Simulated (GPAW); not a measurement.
# Ga2O3: what the settings do to the optical spectrum, part 2 of 2

Aim: to see which settings the spectrum of Ga2O3 depends on, and what each costs.

GPAW 26.7.0; DFT, PBE, plane-wave PAW (GPAW data sets), scalar-relativistic, RPA, optical limit.

So far, electronic dielectric constant ε∞, mean over x, y and z (by symmetry where fewer were run): step 4 (dielectric function, RPA) 3.78.

### Step 8. Scissors of 1 eV

Contents of df.py:

```python
from gpaw.response.df import DielectricFunction

df = DielectricFunction('full.gpw', frequencies={'type': 'nonlinear', 'domega0': 0.03, 'omega2': 8},
                        ecut=50,
                        eta=0.12,
                        nbands=63,
                        eshift=1,
                        txt='df.txt')
for direction in ['x', 'y', 'z']:
    df.get_dielectric_function(xc='RPA', direction=direction, filename=f'df_{direction}.csv')
```

Command:

```sh
$ OMP_NUM_THREADS=1 python df.py
```

Numbers of over 12 decimals in the logs are rounded to 6 here.

What it wrote:

```text
Using integrator: PointIntegrator
NonLinearFrequencyDescriptor(from 0.000 to 45.517 eV, 453 points)
Nonperiodic BCs:  [False False False]
Using integrator: PointIntegrator
NonLinearFrequencyDescriptor(from 0.000 to 45.517 eV, 453 points)
Nonperiodic BCs:  [False False False]

Calculating chi0 body with:
    Ground state adapter containing:
    Number of spins: 1
    Number of kpoints: 405
    Number of irreducible kpoints: 115
    Number of completely occupied states: 24
    Number of partially occupied states: 24

    Linear response parametrization:
    q_c: [0.0, 0.0, 0.0]
[...]
Calculating chi0 optical extensions with:
    Ground state adapter containing:
    Number of spins: 1
    Number of kpoints: 405
    Number of irreducible kpoints: 115
    Number of completely occupied states: 24
    Number of partially occupied states: 24

    Linear response parametrization:
    Number of frequency points: 453
    Planewave cutoff: 50.0
    Number of bands: 63
    Number of planewaves: 83
    Broadening (eta): 0.12
Integrating chi0 head and wings.

Symmetries of q_c:
    Direct symmetries (Uq -> q): 4
    Indirect symmetries (TUq -> q): 0
In total 4 allowed symmetries.

115 groups of equivalent kpoints. 71.604938% reduction.

Integral kind: spectral function wings
```

Elapsed: 3.1 min, on 1 thread of Arm Neoverse V1, shared host; peak memory 0.43 GiB.

This step gave:

| Quantity | Value |
| --- | --- |
| electronic dielectric constant ε∞, mean over x, y and z (by symmetry where fewer were run) | 3.482 |

The runs together, line E ∥ x. Table of Im ε, E ∥ x by photon energy; read off at these points:

```csv
photon energy (eV),base run,scissors of 1 eV
0.00,0,0
0.50,0.00678,0.00393
1.00,0.0147,0.00821
1.50,0.0261,0.0133
2.00,0.0493,0.0201
2.50,0.185,0.0305
3.00,0.466,0.0530
3.50,1.19,0.188
3.89,1.33,0.336
4.00,1.22,0.468
4.50,1.08,1.18
5.00,1.63,1.23
5.12,1.70,1.15
5.50,1.44,1.08
6.00,1.71,1.63
6.50,2.05,1.44
6.93,2.79,1.72
7.00,2.73,1.71
7.44,2.95,1.95
7.50,2.89,2.05
8.00,2.71,2.73
8.50,3.15,2.89
8.89,3.30,2.67
9.00,3.25,2.71
9.50,3.23,3.15
9.89,3.18,3.30
10.00,3.14,3.26
10.50,3.04,3.23
11.00,2.82,3.15
11.50,2.60,3.05
12.00,2.41,2.83
12.50,2.57,2.60
13.00,2.53,2.41
13.50,2.55,2.57
```

ε∞ goes from 3.78 to 3.48, at about the same cost with the bands' step included (this step alone took 3.1 min, against 3.3 min).

### Step 9. Scissors of 1.5 eV

df.py: that of step 8 with these lines changed.

```diff
@@ -6,3 +6,3 @@
                         nbands=63,
-                        eshift=1,
+                        eshift=1.5,
                         txt='df.txt')
```

Command:

```sh
$ OMP_NUM_THREADS=1 python df.py
```

What it wrote:

```text
Using integrator: PointIntegrator
NonLinearFrequencyDescriptor(from 0.000 to 45.517 eV, 453 points)
Nonperiodic BCs:  [False False False]
Using integrator: PointIntegrator
NonLinearFrequencyDescriptor(from 0.000 to 45.517 eV, 453 points)
Nonperiodic BCs:  [False False False]

Calculating chi0 body with:
    Ground state adapter containing:
    Number of spins: 1
    Number of kpoints: 405
    Number of irreducible kpoints: 115
    Number of completely occupied states: 24
    Number of partially occupied states: 24

    Linear response parametrization:
    q_c: [0.0, 0.0, 0.0]
[...]
Calculating chi0 optical extensions with:
    Ground state adapter containing:
    Number of spins: 1
    Number of kpoints: 405
    Number of irreducible kpoints: 115
    Number of completely occupied states: 24
    Number of partially occupied states: 24

    Linear response parametrization:
    Number of frequency points: 453
    Planewave cutoff: 50.0
    Number of bands: 63
    Number of planewaves: 83
    Broadening (eta): 0.12
Integrating chi0 head and wings.

Symmetries of q_c:
    Direct symmetries (Uq -> q): 4
    Indirect symmetries (TUq -> q): 0
In total 4 allowed symmetries.

115 groups of equivalent kpoints. 71.604938% reduction.

Integral kind: spectral function wings
```

It took 3.2 min on 1 thread; peak memory 0.43 GiB.

Read-outs, printed or worked out from the files:

| Property | Result |
| --- | --- |
| electronic dielectric constant ε∞, mean over x, y and z (by symmetry where fewer were run) | 3.362 |

The runs together, line E ∥ x. Table of Im ε, E ∥ x by photon energy; read off at these points:

```csv
photon energy (eV),base run,scissors of 1.5 eV
0.00,0,0
0.50,0.00678,0.00315
1.00,0.0147,0.00652
1.50,0.0261,0.0104
2.00,0.0493,0.0151
2.50,0.185,0.0216
3.00,0.466,0.0319
3.50,1.19,0.0542
3.89,1.33,0.136
4.00,1.22,0.190
4.50,1.08,0.470
5.00,1.63,1.18
5.12,1.70,0.990
5.50,1.44,1.22
6.00,1.71,1.07
6.50,2.05,1.63
6.93,2.79,1.41
7.00,2.73,1.44
7.44,2.95,1.72
7.50,2.89,1.72
8.00,2.71,2.05
8.50,3.15,2.73
8.89,3.30,2.92
9.00,3.25,2.89
9.50,3.23,2.71
10.00,3.14,3.15
10.38,3.13,3.31
10.50,3.04,3.26
11.00,2.82,3.24
11.50,2.60,3.15
12.00,2.41,3.05
12.50,2.57,2.84
13.00,2.53,2.61
13.50,2.55,2.42
```

ε∞ goes from 3.78 to 3.36, at about the same cost with the bands' step included (this step alone took 3.2 min, against 3.3 min).

### Step 10. Cost and result

Times include the step that made the bands; memory is that of the last step alone.

Times are for 1 thread of Arm Neoverse V1, shared host. The series side by side:

```csv
no.,run,"electronic dielectric constant ε∞, mean over x, y and z (by symmetry where fewer were run)",time,memory (GiB)
1,"dielectric function, RPA",3.775,20 min,0.43
2,scissors of 0.25 eV,3.694,20 min,0.43
3,scissors of 0.5 eV,3.618,20 min,0.43
4,scissors of 0.75 eV,3.548,20 min,0.43
5,scissors of 1 eV,3.482,20 min,0.43
6,scissors of 1.5 eV,3.362,20 min,0.43
```

### Step 11. Results

- electronic dielectric constant ε∞, mean over x, y and z (by symmetry where fewer were run) (RPA): 3.78

In words: ε∞ moves most in “scissors of 1.5 eV” (-11 %), “scissors of 1 eV” (-8 %) and “scissors of 0.75 eV” (-6 %). On the mesh the gap is 2.42 eV and the least direct gap 2.45 eV. Across the runs of step 10 the electronic dielectric constant ε∞, mean over x, y and z (by symmetry where fewer were run) runs from 3.36 (scissors of 1.5 eV) to 3.78 (dielectric function, RPA). Excitons and phonon-assisted transitions are missing; PBE gaps are as a rule too small, which pulls the onset down and ε∞ up. In this version of GPAW the matrix elements of the optical limit are incomplete, which can lower ε − 1 by up to a tenth where first-row anions or d states rule, and shift it by more in d metals. In the base run the sum runs over mesh points 0.24 Å⁻¹ apart with no interpolation, so peaks are partly noise of the mesh and static values carry its error.

[Machine, clock and banner lines and Python warnings are left out of the logs.]

[Logs are printed without paths, hosts, clocks, repeated set-up lines and the standing remarks that a program may print on its own settings, such as how far it seeks lower states.]

[Hosts, paths, dates, database ids (printed as entryN), source tags and the programs' standing remarks are cut or masked in the printed files.]
